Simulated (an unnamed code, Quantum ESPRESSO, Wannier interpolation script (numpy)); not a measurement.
## MnIr: anomalous Hall and Nernst conductivities from Wannier functions

Wanted: a Wannier model of MnIr with spin–orbit coupling, checked against the run, and its Hall response.

Calculated with the unnamed code; PBE, plane waves, spinors with spin–orbit coupling; Wannier interpolation.

## Step 1: The structure

It takes space group R-3m (No. 166, trigonal). The conventional cell has a = 2.649 Å, b = 2.649 Å, c = 12.720 Å, α = 90.00°, β = 90.00°, γ = 120.00°. Mn has 6 Ir at 2.61 Å and 6 Mn at 2.65 Å nearest. Nearest to Ir lie 6 Mn at 2.61 Å and 6 Ir at 2.65 Å. Farther neighbours are not listed.

The cell is taken from the Materials Project. The cell comes from a database of computed structures and need not be a phase that has been made.

## Step 2: SCF on spinors

Anomalous and spin Hall currents need spin–orbit coupling here, so the states are spinors from the start. The run fixes the density and the energy scale for the windows of the Wannier step. With the coupling on, the direction of the moments lowers the symmetry and decides which components may be finite. A path through the zone is solved too, as a test for the model.

Starting order: parallel moments, majority spin along (0.00, 0.00, 1.00).

input.yaml reads:

```yaml
crystal:
  lattice:
    - [1.3245967099, 0.764756267, 4.2398614195]
    - [-1.3245967099, 0.764756267, 4.2398614195]
    - [0.0, -1.5295125341, 4.2398614195]
  atoms:
    - { symbol: Mn, position: [0.5, 0.5, 0.5], spin: 3.5, spin_axis: [0.0, 0.0, 1.0] }
    - { symbol: Ir, position: [0.0, 0.0, 0.0] }
kpoints:
  mp_grid: { grid: [9, 9, 9] }
  band_path:
    path:
      - [0.0, 0.0, 0.0]
      - [0.5, 0.5, 0.5]
      - [0.8116437351, 0.1883562649, 0.5]
      - [0.5, -0.1883562649, 0.1883562649]
      - [0.5, 0.0, 0.0]
      - [0.0, 0.0, 0.0]
    npoints: 15
scf:
  occupations: { method: fermi_dirac, width: 0.05 }
  n_extra_bands: 22
  max_iter: 120
hamiltonian:
  xc: pbe
  pseudopotentials: { kind: nc_fr }
magnetization:
  noncollinear: true
  spin_orbit: true
basis:
  ecutwfc: 1040.0
output:
  write_bands: true
  eigenvalues: true
checkpoint:
  write: ck
```

On the command line:

```sh
$ dft run input.yaml --threads 2 --pin off --max-ram 6144MiB --backend cpu --events-out ev --progress --plain --runs-dir out
```

Numbers of over 12 decimals in the logs are rounded to 6 here.

The log of the run:

```text
Warning: basis.ecutwfc = 1040 eV is below the records' recommended 1306.14654 eV, and the density's cutoff is lower with it unless basis.ecutrho_ratio is high enough to keep the records' density cutoff: compare with a run at a higher cutoff
basis.fft_grid_basis auto: the FFT boxes are laid along the combinations [[1, 0, -1], [0, 1, -1], [0, 0, 1]] of the cell's own vectors, 2.649, 2.649 and 4.507 Å long. The dense box has 30×30×48 points. Along the cell's own vectors, as sized, it would have 48×48×48, 2.56 times as many. Of the 6 symmetry operations that the crystal satisfies within crystal.symmetry.tolerance (time reversal apart; of a slab, those that  [...]
scf.n_extra_bands = 22 over 32 filled bands (N_el = 32.0): the run solves 54 bands
Engine: dft, x86_64-unknown-linux-gnu
Pseudopotentials: kind: nc_fr
Pseudopotential: Mn, nc_fr, valence charge 15, recommended cutoff 1306.14654 eV (normal), Mn.nc_fr.paw (PseudoDojo's, or run here from an input of PseudoDojo's: the run reads no file of this project's for it)
Pseudopotential: Ir, nc_fr, valence charge 17, recommended cutoff 925.187132 eV (normal), Ir.nc_fr.paw (PseudoDojo's, or run here from an input of PseudoDojo's: the run reads no file of this project's for it)
Functional definition: PBE
  parameter kappa = 0.804
  parameter beta = 0.066725
  exchange = pbe_x(kappa = kappa, mu = beta*pi^2/3)
  correlation = pbe_c(beta = beta)
Crystal: 2 atoms, lattice volume = 25.770 Å³
Basis set: ecut = 1040 eV, 1949 PW (Γ), FFT grids on a1−a3, a2−a3, a3
Bands: 54, of which v1, the nominal top of the filled ones, is band 32 counted from 1 (31 counted from 0)
Symmetry: 6 space group operations + 6 with time reversal
Magnetic group: BNS 166.101 (UNI 1331), of the structure as read, at distance tolerance 3.0e-5 Å
k-points: 85 of 729 (time reversal used)
Projection manifold: j_resolved (fully-relativistic pseudo-atomic orbitals)
Non-local potential: Mn, projectors of the file, l = 0: 2, l = 1: 4, l = 2: 4
Non-local potential: Ir, projectors of the file, l = 0: 2, l = 1: 4, l = 2: 4, l = 3: 4
Initial density: superposition of atomic densities (chi_scale 0.1, normalization cell)
Starting moments: Σ|m| = 3.5 μB on 1 of 2 sites
Initial wavefunctions: pseudopotential atomic-orbital guess
Functional: x = pbe(κ = 0.804, μ = 0.219515), c = pbe(β = 0.066725)
SCF iter   1: F=—  HF=-6102.611082 eV  |F-HF|=—  |Δ(HF+E_count)|=         —  Δρ=1.73e-1  dr2=4.74e0  dr2_m=1.77e0  ethr=3.10e-3  |M|=2.49e0 ∫|m|=2.73e0 μB  |m|>n=0.0e0 m-floor=0.0e0 τ_xc=0.0e0 mc-row=0.0e0  β_m=0.30  ⟨swp⟩=10.9  Hψ=32215  notcnv=0  defer=84
preconditioner: auto → none  [metal: Δε(μ)=0.019 eV  Ē_g=14.203 eV  σ=0.050 eV  W_gap=0.09  n_scr=8 (ndim 8)  ℏωp=29.3 eV  f_vac=0.000  D(μ)=2.67/eV (n_scr^D=28)  sad-step TF]
SCF iter   2: F=—  HF=-6102.412193 eV  |F-HF|=—  |Δ(HF+E_count)|=   1.99e-1  Δρ=1.40e-1  dr2=6.54e-1  dr2_m=1.16e0  ethr=3.10e-3  |M|=2.40e0 ∫|m|=2.61e0 μB  |m|>n=0.0e0 m-floor=0.0e0 τ_xc=3.7e-3 mc-row=0.0e0  β_m=0.30  ⟨swp⟩=2.7  Hψ=6256  notcnv=0  defer=1094
SCF iter   3: F=—  HF=-6102.365679 eV  |F-HF|=—  |Δ(HF+E_count)|=   4.65e-2  Δρ=8.92e-2  dr2=2.85e-1  dr2_m=4.71e-1  ethr=2.04e-3  |M|=2.45e0 ∫|m|=2.68e0 μB  |m|>n=0.0e0 m-floor=0.0e0 τ_xc=6.1e-3 mc-row=0.0e0  β_m=0.30  ⟨swp⟩=2.9  Hψ=6078  notcnv=0  defer=1106
SCF iter   4: F=—  HF=-6102.388533 eV  |F-HF|=—  |Δ(HF+E_count)|=   2.29e-2  Δρ=6.79e-2  dr2=2.38e-2  dr2_m=2.72e-1  ethr=8.92e-4  |M|=2.43e0 ∫|m|=2.65e0 μB  |m|>n=0.0e0 m-floor=0.0e0 τ_xc=7.9e-3 mc-row=0.0e0  β_m=0.30  ⟨swp⟩=2.5  Hψ=6037  notcnv=0  defer=1102
SCF iter   5: F=—  HF=-6102.411489 eV  |F-HF|=—  |Δ(HF+E_count)|=   2.30e-2  Δρ=5.45e-2  dr2=2.57e-2  dr2_m=1.75e-1  ethr=7.45e-5  |M|=2.34e0 ∫|m|=2.59e0 μB  |m|>n=0.0e0 m-floor=0.0e0 τ_xc=9.3e-3 mc-row=0.0e0  β_m=0.30  ⟨swp⟩=3.0  Hψ=6696  notcnv=0  defer=1098
SCF iter   6: F=—  HF=-6102.425596 eV  |F-HF|=—  |Δ(HF+E_count)|=   1.41e-2  Δρ=4.48e-2  dr2=2.09e-3  dr2_m=1.18e-1  ethr=7.45e-5  |M|=2.29e0 ∫|m|=2.54e0 μB  |m|>n=0.0e0 m-floor=0.0e0 τ_xc=1.1e-2 mc-row=0.0e0  β_m=0.30  ⟨swp⟩=2.5  Hψ=4649  notcnv=0  defer=1098
SCF iter   7: F=—  HF=-6102.436298 eV  |F-HF|=—  |Δ(HF+E_count)|=   1.07e-2  Δρ=3.87e-2  dr2=1.62e-4  dr2_m=8.88e-2  ethr=6.53e-6  |M|=2.22e0 ∫|m|=2.49e0 μB  |m|>n=0.0e0 m-floor=0.0e0 τ_xc=1.2e-2 mc-row=0.0e0  β_m=0.30  ⟨swp⟩=2.5  Hψ=6378  notcnv=0  defer=1098
SCF iter   8: F=—  HF=-6102.444806 eV  |F-HF|=—  |Δ(HF+E_count)|=   8.51e-3  Δρ=3.38e-2  dr2=1.15e-4  dr2_m=6.76e-2  ethr=5.06e-7  |M|=2.17e0 ∫|m|=2.44e0 μB  |m|>n=0.0e0 m-floor=0.0e0 τ_xc=1.3e-2 mc-row=0.0e0  β_m=0.30  ⟨swp⟩=3.2  Hψ=7964  notcnv=0  defer=1098
SCF iter   9: F=—  HF=-6102.451913 eV  |F-HF|=—  |Δ(HF+E_count)|=   7.11e-3  Δρ=3.13e-2  dr2=2.22e-4  dr2_m=5.79e-2  ethr=3.61e-7  |M|=2.11e0 ∫|m|=2.38e0 μB  |m|>n=0.0e0 m-floor=0.0e0 τ_xc=1.4e-2 mc-row=0.0e0  β_m=0.30  ⟨swp⟩=2.9  Hψ=7058  notcnv=0  defer=1098
SCF iter  10: F=—  HF=-6102.458145 eV  |F-HF|=—  |Δ(HF+E_count)|=   6.23e-3  Δρ=2.82e-2  dr2=1.05e-5  dr2_m=4.71e-2  ethr=3.61e-7  |M|=2.06e0 ∫|m|=2.34e0 μB  |m|>n=0.0e0 m-floor=0.0e0 τ_xc=1.5e-2 mc-row=0.0e0  β_m=0.30  ⟨swp⟩=3.3  Hψ=7538  notcnv=0  defer=1096
[...]
spin-set hold released at iteration 15 (site moments' squared step at or under half its running peak, from the soft ceiling on): the magnetisation degrees of freedom join the quasi-Newton model from the next iteration; the mixer history was flushed
[...]
SCF iter  18: F=—  HF=-6102.487527 eV  |F-HF|=—  |Δ(HF+E_count)|=   1.50e-2  Δρ=1.67e-2  dr2=1.48e-3  dr2_m=1.64e-2  ethr=3.27e-8  |M|=1.77e0 ∫|m|=2.05e0 μB  |m|>n=0.0e0 m-floor=0.0e0 τ_xc=1.9e-2 mc-row=0.0e0  β_m=0.08  ⟨swp⟩=4.3  Hψ=12451  notcnv=0  defer=1062
SCF iter  19: F=—  HF=-6102.492613 eV  |F-HF|=—  |Δ(HF+E_count)|=   5.09e-3  Δρ=1.14e-2  dr2=2.82e-4  dr2_m=7.66e-3  ethr=3.27e-8  |M|=1.71e0 ∫|m|=1.98e0 μB  |m|>n=0.0e0 m-floor=0.0e0 τ_xc=1.9e-2 mc-row=0.0e0  β_m=0.29  ⟨swp⟩=4.3  Hψ=10855  notcnv=0  defer=1062
SCF iter  20: F=—  HF=-6102.499654 eV  |F-HF|=—  |Δ(HF+E_count)|=   7.04e-3  Δρ=2.40e-3  dr2=6.36e-4  dr2_m=3.56e-4  ethr=3.27e-8  |M|=1.51e0 ∫|m|=1.75e0 μB  |m|>n=0.0e0 m-floor=0.0e0 τ_xc=1.8e-2 mc-row=0.0e0  β_m=0.51  ⟨swp⟩=5.1  Hψ=12238  notcnv=0  defer=1062
SCF iter  21: F=—  HF=-6102.499740 eV  |F-HF|=—  |Δ(HF+E_count)|=   8.60e-5  Δρ=1.62e-3  dr2=1.22e-5  dr2_m=1.62e-4  ethr=3.27e-8  |M|=1.50e0 ∫|m|=1.74e0 μB  |m|>n=0.0e0 m-floor=0.0e0 τ_xc=1.8e-2 mc-row=0.0e0  β_m=0.76  ⟨swp⟩=2.8  Hψ=8297  notcnv=0  defer=1058
SCF iter  22: F=—  HF=-6102.499873 eV  |F-HF|=—  |Δ(HF+E_count)|=   1.32e-4  Δρ=4.37e-4  dr2=5.19e-6  dr2_m=1.29e-5  ethr=3.27e-8  |M|=1.49e0 ∫|m|=1.73e0 μB  |m|>n=0.0e0 m-floor=0.0e0 τ_xc=1.6e-2 mc-row=0.0e0  β_m=0.83  ⟨swp⟩=3.7  Hψ=7802  notcnv=0  defer=1058
SCF iter  23: F=—  HF=-6102.499881 eV  |F-HF|=—  |Δ(HF+E_count)|=   8.35e-6  Δρ=1.07e-4  dr2=1.36e-6  dr2_m=1.07e-6  ethr=1.62e-8  |M|=1.49e0 ∫|m|=1.72e0 μB  |m|>n=0.0e0 m-floor=0.0e0 τ_xc=1.6e-2 mc-row=0.0e0  β_m=0.85  ⟨swp⟩=3.0  Hψ=6889  notcnv=0  defer=1058
SCF iter  24: F=—  HF=-6102.499882 eV  |F-HF|=—  |Δ(HF+E_count)|=   4.33e-7  Δρ=6.63e-5  dr2=5.28e-7  dr2_m=2.36e-7  ethr=4.24e-9  |M|=1.49e0 ∫|m|=1.72e0 μB  |m|>n=0.0e0 m-floor=0.0e0 τ_xc=1.6e-2 mc-row=0.0e0  β_m=0.83  ⟨swp⟩=2.9  Hψ=6874  notcnv=0  defer=1058
SCF iter  25: F=—  HF=-6102.499882 eV  |F-HF|=—  |Δ(HF+E_count)|=   6.57e-8  Δρ=2.96e-5  dr2=2.60e-7  dr2_m=4.32e-8  ethr=1.65e-9  |M|=1.49e0 ∫|m|=1.72e0 μB  |m|>n=0.0e0 m-floor=0.0e0 τ_xc=1.5e-2 mc-row=0.0e0  β_m=0.88  ⟨swp⟩=2.2  Hψ=5749  notcnv=0  defer=1058
SCF iter  26: F=—  HF=-6102.499882 eV  |F-HF|=—  |Δ(HF+E_count)|=   1.40e-8  Δρ=2.07e-5  dr2=1.34e-7  dr2_m=1.50e-8  ethr=8.13e-10  |M|=1.49e0 ∫|m|=1.72e0 μB  |m|>n=0.0e0 m-floor=0.0e0 τ_xc=1.5e-2 mc-row=0.0e0  β_m=0.85  ⟨swp⟩=2.6  Hψ=5526  notcnv=0  defer=1058
SCF iter  27: F=-6102.499882 eV  HF=-6102.499882 eV  |F-HF|=3.70e-8  |Δ(HF+E_count)|=   2.99e-9  Δρ=1.43e-5  dr2=4.22e-8  dr2_m=3.62e-9  ethr=3.13e-10  |M|=1.49e0 ∫|m|=1.72e0 μB  |m|>n=0.0e0 m-floor=0.0e0 τ_xc=1.5e-2 mc-row=0.0e0  ⟨swp⟩=9.9  Hψ=19502  notcnv=0
SCF 1 converged in 27 iterations: F = -6102.499882 eV  dr2 = 4.22e-8
NSCF: frozen V_eff on 76 k-points
SCF converged after 27 iterations
Magnetization: |M| = 1.4891 μB,  M = (-0.0000, -0.0000, +1.4891) μB
Absolute magnetization: 1.7203 μB (∫|m|)
  site 0: m = (+0.0000, -0.0000, +1.5545) μB, |m| = 1.5545 μB  (R = 1.08 Å)
  site 1: m = (-0.0000, +0.0000, -0.0817) μB, |m| = 0.0817 μB  (R = 1.08 Å)
Free energy (F): -6102.499882 eV
Harris-Foulkes:  -6102.499882 eV  (|F-HF|=3.70e-8)
Internal energy: -6102.479504 eV  (E = F + TS)
E sigma→0 (E₀):  -6102.489693 eV
Entropy (-TS):   -0.020378 eV (-10.189 meV/atom)
Fermi energy:    22.625568 eV
--- Per-component energies (eV) ---
  E_band       = -263.448512
  E_kinetic    = 2182.647022
  E_local      = -3667.774567  (includes V_loc(G=0)·N_el)
  E_nonlocal   = -35.209657
  E_hartree    = 1060.103995
  E_xc         = -1093.909090
  E_vxc        = -863.310449  (∫ρ·V_xc dr)
  E_ewald      = -4548.337208
  E_smearing   = -0.020378  (= −TS)
  E_closure    = -0.000000  (closes the sum)
  Σ components = -6102.499882   (vs F -6102.499882, Δ=0.00e0)
--- Band table (eV; the first three rows and the last of 85) ---
  k-point 0: bands = [... 28 lower, 21.2174, 21.3998, 21.9083, 21.9600, 22.4340, 22.5549, 23.4140, 23.4595, ... 18 higher]
  k-point 1: bands = [... 28 lower, 21.1766, 21.3567, 21.5171, 21.7660, 22.0000, 22.1399, 23.3197, 23.4879, ... 18 higher]
  k-point 2: bands = [... 28 lower, 21.0000, 21.2520, 21.4025, 21.6015, 22.0271, 22.2696, 23.0135, 23.1695, ... 18 higher]
  k-point 84: bands = [... 28 lower, 20.9609, 21.2379, 21.5935, 21.8209, 21.9519, 22.4197, 22.5492, 22.7327, ... 18 higher]
```

Elapsed: 1.7 min, on 2 threads of Intel Xeon Platinum 8259CL at 2.50GHz (Skylake/Cascade Lake), shared host; peak memory 0.84 GiB; 3.3 min of CPU time.

This step gave:

```
Fermi energy  : 22.63 eV
magnetization : 1.489 μB
```

Spin moment about the atom, smooth weight 0.5 Å wide by atom:

```tsv
atom	x (μB)	y (μB)	z (μB)	size
Mn1	0.00	0.00	1.47	1.47
Ir2	0.00	0.00	-0.05	0.05
```

The run ends ferromagnetic, in the typed pattern.

The cutoff lies under the one recommended for these potentials, to save time; total energies need not be converged at it.

## Step 3: The Wannier set

Hall sums need up to millions of k-points, far too many to solve directly. Wannier functions carry the Hamiltonian from a coarse mesh to any point. States in the frozen window are kept exactly on the mesh, and the wide outer window gives the s and p orbitals states to project on.

Trial orbitals: Mn 4s, Mn 4p, Mn 3d, Ir 6s, Ir 6p and Ir 5d (36 spinor functions). The windows are counted from the Fermi energy of the run before: outer to 45.3 eV above it, frozen to 3.0 eV.

input.yaml, the sections that differ from step 2:

```yaml
kpoints:
  mp_grid: { grid: [9, 9, 9] }
checkpoint:
  read: ck
  post_process_only: true
output:
  wannier:
    kmesh: [6, 6, 6]
    projections:
      - { species: Mn, l: s, shell: 4 }
      - { species: Mn, l: p, shell: 4 }
      - { species: Mn, l: d, shell: 3 }
      - { species: Ir, l: s, shell: 6 }
      - { species: Ir, l: p, shell: 6 }
      - { species: Ir, l: d, shell: 5 }
    seedname: w
    disentanglement:
      window: [12.37, 67.89]
      frozen_window: [12.37, 25.63]
      conv_tol: 1.0e-07
      mix: 1.0
    minimise: true
    conv_tol: 1.0e-05
    max_iter: 1500
    write_tb: true
    ahc: { kmesh: [24, 24, 24], sigma_tolerance_s_per_cm: 10.0 }
# crystal, scf, hamiltonian, magnetization, basis: as in step 2
```

The log of the run:

```text
[...]
Mn: the file doesn't list 4p, so it is added from the neutral free atom
Ir: the file doesn't list 6p, so it is added from the neutral free atom
[...]
Crystal: 2 atoms, lattice volume = 25.770 Å³
Basis set: ecut = 1040 eV, 1949 PW (Γ), FFT grids on a1−a3, a2−a3, a3
Bands: 54, of which v1, the nominal top of the filled ones, is band 32 counted from 1 (31 counted from 0)
Symmetry: 6 space group operations + 6 with time reversal
[...]
k-points: 85 of 729 (time reversal used)
Projection manifold: j_resolved (fully-relativistic pseudo-atomic orbitals)
[...]
Stability of the state it starts from, as read at its close in the noncollinear treatment: not read negative (Ritz values of 1 − χ₀K, real part plus size of imaginary part, from 0.25 to 0.26, by its mixing steps under the symmetry group of the SCF that read it)
Starting moments: Σ|m| = 3.5 μB on 1 of 2 sites; this step starts from the density that it was given
[...]
NSCF: frozen V_eff on 85 k-points
SCF 1: post-processed at a frozen density
[...]
WARN: eigensolver did not converge (k=0): 2 band(s) unlocked after 20 sweeps at ethr=1.99e-12 eV (storage-precision floor; scheduled 1.00e-12 eV) (lowest unlocked band 52, counted from 0; max residual 4.98e-5 eV among the unlocked bands, 4.98e-5 eV over every band; other slots of this pass that fall short are told together in one closing line; warning suppressed until the next SCF loop or pass starts)
WARN: eigensolver did not converge in 18 slots of this pass, the one above among them; of largest residual over every band (k=129): 2 band(s) unlocked (lowest unlocked band 52, counted from 0; max residual 4.30e-4 eV among the unlocked bands, 4.30e-4 eV over every band); of lowest unlocked band (k=0): band 52
[...]
post-processed at a frozen density (a non-self-consistent diagonalisation pass)
Frozen density: held to its close (this run's Kohn–Sham map moves it by 1.015 times the closing residual that it is held to, a close tighter than 2.5e-8 e/Å³ being held as that figure; up to 4 times is held)
Magnetization: |M| = 1.4891 μB,  M = (+0.0000, -0.0000, +1.4891) μB
Absolute magnetization: 1.7203 μB (∫|m|)
  site 0: m = (-0.0000, -0.0000, +1.5545) μB, |m| = 1.5545 μB  (R = 1.08 Å)
  site 1: m = (-0.0000, +0.0000, -0.0817) μB, |m| = 0.0817 μB  (R = 1.08 Å)
Free energy (F): -6102.499882 eV
[...]
Internal energy: -6102.479504 eV  (E = F + TS)
E sigma→0 (E₀):  -6102.489693 eV
Entropy (-TS):   -0.020378 eV (-10.189 meV/atom)
Fermi energy:    22.625568 eV
[...]
--- Band table (eV; the first three rows and the last of 85) ---
  k-point 0: bands = [... 28 lower, 21.2174, 21.3998, 21.9083, 21.9600, 22.4340, 22.5549, 23.4140, 23.4595, ... 18 higher]
  k-point 1: bands = [... 28 lower, 21.1766, 21.3567, 21.5171, 21.7660, 22.0000, 22.1399, 23.3197, 23.4879, ... 18 higher]
  k-point 2: bands = [... 28 lower, 21.0000, 21.2520, 21.4025, 21.6015, 22.0271, 22.2696, 23.0135, 23.1695, ... 18 higher]
  k-point 84: bands = [... 28 lower, 20.9609, 21.2379, 21.5935, 21.8209, 21.9519, 22.4197, 22.5492, 22.7327, ... 18 higher]
Wannier search: line search 1 of at most 1500: gauge-dependent spread (as the search counts it) 16.4795925 Å², largest recent change 6.6e0 Å² and fall left 5.2e-2 Å² against conv_tol 1.0e-5 Å², 0 stops escaped
WARN: <dir> 3274 periodic images of 3274 elements of H(R) lie 4.88e-4 to 1.95e-3 Å beyond their element's nearest image, near the 9.77e-4 Å window within which an element is shared among its images; whether they share it moves the interpolated H(k) by 6.0e-2 eV (Frobenius norm, root mean square over the Brillouin zone); at the model's own mesh points H(k) does not change
```

Wall time 18 min (2 threads); peak memory 3 GiB.

This step gave:

```
gauge-invariant spread                         : 26.18 Å²
total spread                                   : 32.88 Å²
line searches of the spread                    : 49
subspace iterations                            : 273
mean miss of frozen states between mesh points : 0.003656 eV
```

w.ahc.toml

```text
mesh = [24, 24, 24]
sigma_tolerance_s_per_cm = 10.0
# the errors of sigma are of its sum over the zone: they say nothing of the Wannier model that is summed
dis_n_iter = 273
dis_converged = true
minimise_n_iter = 49
minimise_converged = true
minimise_end = "settled"
b_vectors_match_mmn = true
fermi_source = "both-meshes"

[[fermi]]
fermi_ev = 22.6167
sigma_source = "wannier-interpolation"
sigma_s_per_cm = [-2.9377, -6.1741, -313.7936]

[fermi.scan]
fermi_ev = 22.6167
bz_sum = "stratified"
sigma_s_per_cm = [-2.9377, -6.1741, -313.7936]
sigma_error_s_per_cm = [5.0873, 4.4512, 3.9682]
stratified_sigma_s_per_cm = [-2.9377, -6.1741, -313.7936]
stratified_standard_error_s_per_cm = [5.0873, 4.4512, 3.9682]
near_crossing_error_s_per_cm = 9.9692
filled_states_min_max = [12, 22]
cells_refined = 2545

[fermi.scan.terms_ang2]
omega_bar = [0.0000, -0.0000, 0.0015]
d_a = [-0.0007, -0.0023, -0.0065]
d_d = [0.0038, 0.0088, 0.3372]
```

The run warns that some states missed the solver's threshold; the test on the path below shows whether that reached the model.

(Continued in part 2 of 2.)

[Logs and program files are shortened in this print: banners, set-up blocks, solver, clock and traceback lines can be left out without a mark of their own.]

[Logs are printed without paths, hosts, clocks, repeated set-up lines and the standing remarks that a program may print on its own settings, such as how far it seeks lower states.]

[Hosts, paths, dates, database ids (printed as entryN), source tags and the programs' standing remarks are cut or masked in the printed files.]

[Where a cell is said to come from a database of computed structures, the database is the Materials Project.]

[Lattice constants of own cells that a recipe calls measured were typed without a cited source.]

[This study's Quantum ESPRESSO runs used version 7.5.]
